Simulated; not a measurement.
# Effective band structure of BP with S on a P site

How much of the parent's band structure survives the defect in BP with S on a P site?

Main program and level: unnamed code; DFT, PBEsol, plane-wave PAW, default files, scalar-relativistic.

Report form: the programs' logs are mostly left out.

## 1. The host crystal

It takes space group F-43m (No. 216, cubic). The conventional cell has a = 4.538 Å, b = 4.538 Å, c = 4.538 Å, α = 90.00°, β = 90.00°, γ = 90.00°. Nearest to P lie 4 B at 1.97 Å. Nearest to B lie 4 P at 1.97 Å. Farther neighbours are not listed.

## 2. The host crystal

The perfect host is the reference for the supercell.

input.yaml

```yaml
crystal:
  lattice:
    - [0.0, 2.269, 2.269]
    - [2.269, 0.0, 2.269]
    - [2.269, 2.269, 0.0]
  atoms:
    - { symbol: P, position: [0.75, 0.75, 0.75] }
    - { symbol: B, position: [0.0, 0.0, 0.0] }
kpoints:
  mp_grid: { grid: [10, 10, 10] }
  band_path:
    path:
      - [[0.0, 0.0, 0.0], [-0.5, -0.5, 0.0], [-0.375, -0.375, 0.25]]
      - [[-0.375, 0.0, 0.375], [0.0, 0.0, 0.0], [0.0, 0.0, 0.5], [-0.5, -0.25, 0.25], [-0.5, -0.5, 0.0]]
    npoints: 11
scf:
  occupations: { method: fermi_dirac, width: 0.02 }
  n_extra_bands: 12
hamiltonian:
  xc: pbesol
  pseudopotentials: { kind: paw }
output:
  forces: true
  stress: true
  dos:
    projected: true
    de: 0.05
    e_range: [-30, 12]
    nscf_kmesh: { grid: [16, 16, 16] }
  fatbands: true
```

On the command line:

```console
> dft run input.yaml --threads 2 --pin off --max-ram 6144MiB --backend cpu --events-out ev --progress --plain --runs-dir out
```

Elapsed: 3.8 s, on 2 threads of Arm Neoverse V1, shared host; peak memory 0.28 GiB; 7.4 s of CPU time.

Numbers from this step:

```
free energy                                    : -893.5874 eV
Fermi energy                                   : 9.784 eV
symmetry operations                            : 24
pressure                                       : -1.958 GPa
gap on the k-mesh                              : 1.135 eV
zero of energy                                 : valence-band maximum
share of occupied states in no projected shell : 0.0069 of the occupied states in the window
gap on the path                                : 1.130 eV
least direct gap on the path                   : 3.362 eV
valence top on path                            : 0 eV
```

The electronic bands at the labelled points (eV, zero at the valence-band maximum; v1 is the highest filled band, c1 the lowest empty one):

```
          point      v4     v3     v2     v1    c1    c2     c3
              Γ  -15.49   0.00   0.00   0.00  3.36  3.36   3.36
0.55 of the way  -13.72  -4.20  -2.98  -2.98  1.58  4.32   8.20
              X  -10.61  -8.59  -4.14  -4.14  1.23  1.52  12.04
0.55 of the way  -10.54  -8.45  -5.24  -3.95  1.56  3.12  11.17
              U  -10.61  -8.17  -6.29  -3.52  2.03  5.90   9.67
      jump to K  -10.61  -8.17  -6.29  -3.52  2.03  5.90   9.67
0.55 of the way  -14.11  -4.43  -3.49  -0.88  4.58  4.75   5.76
              Γ  -15.49   0.00   0.00   0.00  3.36  3.36   3.36
0.45 of the way  -14.57  -4.32  -1.01  -1.01  3.96  4.63   4.63
              L  -12.14  -9.09  -1.76  -1.76  3.72  4.64   4.64
0.55 of the way  -11.36  -8.39  -4.85  -3.37  4.15  5.25   8.72
              W  -10.33  -8.05  -5.73  -5.53  5.23  6.63   7.18
0.55 of the way  -10.50  -8.40  -4.86  -4.81  2.56  2.98  10.45
              X  -10.61  -8.59  -4.14  -4.14  1.23  1.52  12.04
```

Of the projections kept (P s, P p, B s, B p, not projected), the largest for each band there; the rest of the weight can lie on other orbitals:

```
point        v4        v3        v2        v1        c1                  c2        c3
    Γ  P s 0.52  B p 0.57  B p 0.57  B p 0.57  P p 0.59            P p 0.59  P p 0.59
    X  P s 0.55  P p 0.61  P p 0.53  P p 0.53  B s 0.46            B p 0.45  B p 0.42
    U  P s 0.57  P p 0.54  P p 0.54  P p 0.52  B p 0.25  not projected 0.43  P p 0.41
    K  P s 0.57  P p 0.54  P p 0.54  P p 0.52  B p 0.25  not projected 0.43  P p 0.41
    Γ  P s 0.52  B p 0.57  B p 0.57  B p 0.57  P p 0.59            P p 0.59  P p 0.59
    L  P s 0.51  P p 0.55  B p 0.50  B p 0.50  B s 0.43            P p 0.42  P p 0.42
```

Maxima picked by a test of local sharpness, so broad peaks and shoulders can be missing; peaks within 0.45 eV of a curve's cut are left out. Valence peaks, by row:

```
photon energy (eV)  binding energy (eV)  height (% of the maximum within 13 eV)  main shell  its share (%)
              21.2                7.989                                    61.6        B 2p          37.98
              21.2                3.839                                     100        B 2p          74.82
               100                11.94                                   57.02        P 3s           53.6
               100                7.989                                     100        P 3p          54.16
               100                3.939                                   89.42        P 3p          72.39
              1487                11.79                                     100        P 3s           89.6
              1487                7.989                                   65.28        P 3p          47.91
              1487                5.639                                   43.44        P 3p          59.53
              1487                3.989                                   50.59        P 3p           73.6
              5950                11.79                                     100        P 3s          95.83
              5950                7.939                                   36.19        P 3s          54.47
              5950                5.639                                   23.77        P 3s          60.24
              8048                11.79                                     100        P 3s           96.5
              8048                7.939                                    33.2        P 3s          59.78
              8048                5.639                                   21.78        P 3s          66.19
```

The spectra weight each projected shell by its atomic cross section (Dirac–Hartree–Slater) and angular factor, for unpolarised light with the analyser at 60° from the beam. Broadening, on top of any smearing of the DOS itself: a Gaussian of 0.3 eV and a Lorentzian of 0.1 eV plus 0.03 times the binding energy (full widths), Fermi edge at 300 K. Curves are cut 10 eV under the photon energy, above any shell that the free atom's threshold puts out of reach, or at the lower edge of the window: 11.2 eV at 21.2 eV, 17 eV at 100 eV, 17 eV at 1486.7 eV, 17 eV at 5950 eV and 17 eV at 8047.8 eV. Dipole terms alone, which is rough above 3 keV; no background, satellites or final-state effects.

Share of each shell in the spectrum's area (%), by photon energy:

```
shell  21.2 eV  100 eV  1486.7 eV  5950 eV  8047.8 eV
 P 3s      0.6    18.3       58.0     81.7       85.1
 P 3p     21.4    51.9       32.8     12.6        9.8
 B 2s      8.3    17.6        8.8      5.6        5.0
 B 2p     69.7    12.3        0.4      0.1        0.0
```

Cross sections used, in Mb an electron:

```
shell  21.2 eV  100 eV  1486.7 eV  5950 eV  8047.8 eV
 P 3s    0.075   0.097     7.5e-4   2.4e-5     1.1e-5
 P 3p     0.40    0.10     1.6e-4   1.5e-6     4.8e-7
 B 2s     0.80    0.12     1.4e-4   2.1e-6     7.9e-7
 B 2p      1.6   0.027     2.4e-6   9.2e-9     2.6e-9
```

At this level the gap is 1.13 eV on the path.

## 3. Relaxation

System of this step: B12P11S. The cell holds 24 atoms: 11 P, 1 S and 12 B. Cell: a = 6.418 Å, b = 6.418 Å, c = 7.175 Å, α = 77.1°, β = 77.1°, γ = 90.0°. It derives from BP. How the cell was made: dopant; site: P; dopant: S. Nearest the centre at fractional (0.625, 0.875, 0.500): S9 at 0.00 Å, B20 at 1.97 Å, B19 at 1.97 Å, B23 at 1.97 Å, B13 at 1.97 Å, P7 at 3.21 Å, P5 at 3.21 Å, P1 at 3.21 Å.

Atoms near a foreign or missing neighbour move off the ideal sites, so they are relaxed first.

input.yaml

```yaml
crystal:
  lattice:
    - [-4.538, 0.0, 4.538]
    - [-4.538, 0.0, -4.538]
    - [-2.269, -6.807, 0.0]
  atoms:
    - { symbol: P, position: [0.4583333333, 0.2083333333, 0.1666666667] }
    - { symbol: P, position: [0.2916666667, 0.0416666667, 0.8333333333] }
    - { symbol: P, position: [0.125, 0.875, 0.5] }
    - { symbol: P, position: [0.4583333333, 0.7083333333, 0.1666666667] }
    - { symbol: P, position: [0.2916666667, 0.5416666667, 0.8333333333] }
    - { symbol: P, position: [0.125, 0.375, 0.5] }
    - { symbol: P, position: [0.9583333333, 0.2083333333, 0.1666666667] }
    - { symbol: P, position: [0.7916666667, 0.0416666667, 0.8333333333] }
    - { symbol: S, position: [0.625, 0.875, 0.5], spin: 0.3 }
    - { symbol: P, position: [0.9583333333, 0.7083333333, 0.1666666667] }
    - { symbol: P, position: [0.7916666667, 0.5416666667, 0.8333333333] }
    - { symbol: P, position: [0.625, 0.375, 0.5] }
    - { symbol: B, position: [0.3333333333, 0.8333333333, 0.6666666667], spin: 0.3 }
    - { symbol: B, position: [0.1666666667, 0.6666666667, 0.3333333333] }
    - { symbol: B, position: [0.0, 0.5, 0.0] }
    - { symbol: B, position: [0.3333333333, 0.3333333333, 0.6666666667] }
    - { symbol: B, position: [0.1666666667, 0.1666666667, 0.3333333333] }
    - { symbol: B, position: [0.0, 0.0, 0.0] }
    - { symbol: B, position: [0.8333333333, 0.8333333333, 0.6666666667], spin: 0.3 }
    - { symbol: B, position: [0.6666666667, 0.6666666667, 0.3333333333], spin: 0.3 }
    - { symbol: B, position: [0.5, 0.5, 0.0] }
    - { symbol: B, position: [0.8333333333, 0.3333333333, 0.6666666667] }
    - { symbol: B, position: [0.6666666667, 0.1666666667, 0.3333333333], spin: 0.3 }
    - { symbol: B, position: [0.5, 0.0, 0.0] }
magnetization:
  spin_polarized: true
kpoints:
  mp_grid: { grid: [4, 4, 4] }
scf:
  occupations: { method: fermi_dirac, width: 0.02 }
  n_extra_bands: 18
hamiltonian:
  xc: pbesol
  pseudopotentials: { kind: paw }
output:
  forces: true
relax:
  f_tol: 0.04
  max_steps: 40
```

Wall time 2.6 min (2 threads); peak memory 0.95 GiB; 5.1 min of CPU time.

Step by step:

```
step  energy less that of the first step (eV)  largest force component (eV/Å)
   1                                   0.0000                          0.3993
   2                                  -0.0392                          0.1408
   3                                  -0.0474                          0.0465
   4                                  -0.0485                          0.0144
```

The run keeps the 2 symmetry operations that it works with, so distortions that break them were not tested.

The atoms that moved most (Å):

```
atom      dx      dy      dz  length
 B13   0.021  -0.016  -0.020   0.033
 B23  -0.021   0.016  -0.020   0.033
 B20   0.019   0.013   0.020   0.030
 B19  -0.019  -0.013   0.020   0.030
 P12   0.000  -0.019   0.000   0.019
  P3   0.000   0.019   0.000   0.019
 B15   0.000   0.000  -0.012   0.012
 B18   0.006   0.007   0.006   0.011
```

The relaxed structure:

```cif
data_structure
_symmetry_space_group_name_H-M 'P 1'
_symmetry_Int_Tables_number 1
_cell_length_a 6.4177
_cell_length_b 6.4177
_cell_length_c 7.1752
_cell_angle_alpha 77.079
_cell_angle_beta 77.079
_cell_angle_gamma 90.000
_cell_volume 280.36
loop_
_atom_site_label
_atom_site_type_symbol
_atom_site_fract_x
_atom_site_fract_y
_atom_site_fract_z
_atom_site_occupancy
P1 P 0.45750 0.20757 0.16678 1
P2 P 0.29243 0.04250 0.83322 1
P3 P 0.12569 0.87568 0.49716 1
P4 P 0.45730 0.70897 0.16708 1
P5 P 0.29224 0.54066 0.83388 1
P6 P 0.12502 0.37498 0.50000 1
P7 P 0.95934 0.20776 0.16612 1
P8 P 0.79103 0.04270 0.83292 1
S9 S 0.62494 0.87506 0.50000 1
P10 P 0.95917 0.70905 0.16675 1
P11 P 0.79095 0.54083 0.83325 1
P12 P 0.62432 0.37431 0.50284 1
B13 B 0.32823 0.83256 0.66896 1
B14 B 0.16661 0.66646 0.33321 1
B15 B 0.99869 0.50131 0.00000 1
B16 B 0.33306 0.33317 0.66701 1
B17 B 0.16683 0.16694 0.33299 1
B18 B 0.00029 0.99896 0.99895 1
B19 B 0.83717 0.83284 0.66853 1
B20 B 0.66716 0.66283 0.33147 1
B21 B 0.50104 0.49971 0.00105 1
B22 B 0.83354 0.33339 0.66679 1
B23 B 0.66744 0.17177 0.33104 1
B24 B 0.50000 0.00000 0.00000 1
```

Numbers from this step:

```
free energy             : -10866.3284 eV
energy at zero smearing : -10866.3270 eV
smearing term TS        : 0.002751 eV
Fermi energy            : 10.70 eV
symmetry operations     : 2
```

The relaxation ends 2.0 meV an atom lower, with a largest force component of 0.014 eV/Å. The starting moments have collapsed: the run ends non-magnetic.

## 4. Unfolding onto the small cell

The supercell folds the bands of 12 small cells together. Projecting each state on the small cell's wave vectors undoes that and gives the initial-state part of what angle-resolved photoemission maps, without matrix elements.

input.yaml

```yaml
crystal:
  lattice:
    - [-4.538, 0.0, 4.538]
    - [-4.538, 0.0, -4.538]
    - [-2.269, -6.807, 0.0]
  atoms:
    - { symbol: P, position: [0.4575004166, 0.2075690948, 0.1667804618] }
    - { symbol: P, position: [0.2924309052, 0.0424995834, 0.8332195382] }
    - { symbol: P, position: [0.1256893525, 0.8756760165, 0.4971556148] }
    - { symbol: P, position: [0.4573025372, 0.7089737309, 0.1670821784] }
    - { symbol: P, position: [0.2922438667, 0.5406556769, 0.8338829763] }
    - { symbol: P, position: [0.125018069, 0.374981931, 0.5] }
    - { symbol: P, position: [0.9593443231, 0.2077561333, 0.1661170237] }
    - { symbol: P, position: [0.7910262691, 0.0426974628, 0.8329178216] }
    - { symbol: S, position: [0.6249354155, 0.8750645845, 0.5], spin: 0.3 }
    - { symbol: P, position: [0.9591704726, 0.7090546238, 0.1667471105] }
    - { symbol: P, position: [0.7909453762, 0.5408295274, 0.8332528895] }
    - { symbol: P, position: [0.6243239835, 0.3743106475, 0.5028443852] }
    - { symbol: B, position: [0.3282326088, 0.832555039, 0.6689555857], spin: 0.3 }
    - { symbol: B, position: [0.1666074496, 0.6664593688, 0.3332071292] }
    - { symbol: B, position: [-0.001308199, 0.501308199, 0.0] }
    - { symbol: B, position: [0.3330618425, 0.3331739815, 0.6670067515] }
    - { symbol: B, position: [0.1668260185, 0.1669381575, 0.3329932485] }
    - { symbol: B, position: [0.0002947498, -0.0010363322, -0.0010502906] }
    - { symbol: B, position: [0.8371702434, 0.8328384315, 0.6685335936], spin: 0.3 }
    - { symbol: B, position: [0.6671615685, 0.6628297566, 0.3314664064], spin: 0.3 }
    - { symbol: B, position: [0.5010363322, 0.4997052502, 0.0010502906] }
    - { symbol: B, position: [0.8335406312, 0.3333925504, 0.6667928708] }
    - { symbol: B, position: [0.667444961, 0.1717673912, 0.3310444143], spin: 0.3 }
    - { symbol: B, position: [0.5000008061, -8.061e-07, 0.0] }
magnetization:
  spin_polarized: true
kpoints:
  mp_grid: { grid: [4, 4, 4] }
scf:
  occupations: { method: fermi_dirac, width: 0.02 }
  n_extra_bands: 18
hamiltonian:
  xc: pbesol
  pseudopotentials: { kind: paw }
output:
  forces: true
  stress: true
  dos:
    projected:
      site_lists:
        P: [0, 1, 2, 3, 4, 5, 6, 7, 9, 10, 11]
        S: [8]
        B: [12, 13, 14, 15, 16, 17, 18, 19, 20, 21, 22, 23]
    de: 0.05
    e_range: [-30, 12]
    method: { smearing: { sigma: 0.1, scheme: gaussian } }
  eigenstates:
    kpoints:
      - [0.0, 0.0, 0.0]
      - [-0.1, 0.1, 0.0]
      - [-0.2, 0.2, 0.0]
      - [-0.3, 0.3, 0.0]
      - [-0.4, 0.4, 0.0]
      - [-0.5, 0.5, 0.0]
      # [... 32 more points ...]
      - [-0.25, -0.25, -0.125]
      - [-0.125, -0.125, -0.0625]
    e_range: [-9.0, 7.0]
    unfold: { supercell_matrix: [[2, 0, -2], [0, -2, 0], [-1, 1, -2]] }
```

Wall time 3.7 min (2 threads); peak memory 1 GiB; 7.4 min of CPU time.

Numbers from this step:

```yaml
pressure: -2.315 GPa
zero_of_energy: Fermi level
share_of_occupied_states_in_no_projected_shell: 0.0079 of the occupied states in the window
dos_at_the_fermi_level: 2.993 states/eV/cell
```

A(k,E), total, spin up over k along the path and E. Zero: Fermi level.

Ten even steps from '0' (0.00 eV⁻¹) to '9' (3.36 eV⁻¹), each cell a mean:
```
330020000000200453732332100000
930001001001100159400010000020
121001002002000001000000000030
002102100121000000000000000011
000310343210000000000000000024
000034441000000000000000000004
000000000000000000000000000000
710000000000000038200000000000
650000000000001375810000000000
081000000000012121262000000000
006000000000020220016420000000
004200000000110300201464000000
002500000001200200000013200000
000420000002002200000000100000
000153000221001000020000300000
000115543210013000000000020003
000011352000010000000000110035
000020002000031000001000012150
000000001000210000000000013510
000001000211120000000000013200
000000000132100000002000001000
000001000000200000000000000000
```
Columns: k along the path (Å⁻¹) from 0 to 6.21 (not evenly spaced); rows upwards: E (eV) from -8.7 to 2.32.

A(k,E), total, spin dn over k along the path and E. Zero: Fermi level.

Ten even steps from '0' (0.00 eV⁻¹) to '9' (3.36 eV⁻¹), each cell a mean:
```
330020000000200453732332100000
930001001001100159400010000020
121001002002000001000000000030
002102100121000000000000000011
000310343210000000000000000024
000034441000000000000000000004
000000000000000000000000000000
710000000000000038200000000000
650000000000001375810000000000
081000000000012121262000000000
006000000000020220016420000000
004200000000110300201464000000
002500000001200200000013200000
000420000002002200000000100000
000153000221001000020000300000
000115543210013000000000020003
000011352000010000000000110035
000020002000031000001000012150
000000001000210000000000013510
000001000211120000000000013200
000000000132100000002000001000
000001000000200000000000000000
```
Columns: k along the path (Å⁻¹) from 0 to 6.21 (not evenly spaced); rows upwards: E (eV) from -8.7 to 2.32.

Peaks of A(k,E) at the labelled points: for each region the eleven nearest the zero at most, each over 6 % of that point's highest, less those above the energy where the solved bands run out; weight and spread sum the levels within three half widths or 0.3 eV, so near peaks share levels. Peaks of the spectral function:

```
point  weight on  E (eV)  A (1/eV)  weight near the peak  rms spread of levels (eV)
    Γ      total   -1.58     18.29                 5.834                      0.011
    Γ      total    1.62     12.92                 4.902                      0.055
    Γ      total    2.12     1.984                 0.765                      0.112
    Γ      total    2.22     1.921                  0.78                      0.116
    X      total   -6.04     2.984                 2.137                      0.123
    X      total    -5.8     5.455                 3.511                      0.195
    X      total   -5.54     4.974                 3.124                      0.174
    X      total   -0.28     7.284                 3.856                       0.15
    X      total   -0.02     5.331                  3.37                       0.13
    U      total   -8.42     0.724                 0.278                        0.1
    U      total   -8.22     0.782                  0.33                       0.17
    U      total   -7.82     5.112                 1.633                      0.028
    U      total   -5.06     4.872                 1.637                      0.047
    U      total    0.42     5.679                  1.78                          0
    U      total    1.04     0.436                 0.102                      0.069
    K      total   -8.48     0.651                 0.299                      0.123
    K      total   -8.24     0.959                 0.299                      0.123
    K      total   -7.92     4.329                 1.334                          0
    K      total    -7.4     1.023                 0.341                      0.096
    K      total   -5.46     2.226                 0.765                       0.05
    K      total   -4.88     3.079                 1.132                      0.084
    K      total    0.24     3.187                 0.954                          0
    K      total    0.64     2.872                 0.935                      0.063
    K      total    1.14     0.381                 0.135                      0.165
    L      total   -3.74      2.14                 0.508                      0.002
    L      total   -3.26     7.994                 3.366                      0.073
    L      total     1.3     0.871                  0.34                      0.126
    L      total     1.6     0.671                 0.149                      0.046
    L      total    1.94     1.509                 0.568                      0.127
    L      total     2.3     3.227                 1.329                      0.082
    W      total   -8.28     0.493                  0.14                      0.063
    W      total   -7.66     1.705                 0.483                      0.094
    W      total    -7.3      4.85                 2.878                      0.145
    W      total   -7.02     4.516                 2.261                      0.144
    W      total   -6.32     0.504                 0.114                      0.073
```

[end of part 1 of 2]

[Logs are printed without paths, hosts, clocks, repeated set-up lines and the standing remarks that a program may print on its own settings, such as how far it seeks lower states.]

[Hosts, paths, dates, database ids (printed as entryN), source tags and the programs' standing remarks are cut or masked in the printed files.]

[Maps of the electrostatic potential energy from the program leave out the sawtooth potential of an applied field or a dipole correction, so their vacuum need not be flat; work functions include it.]
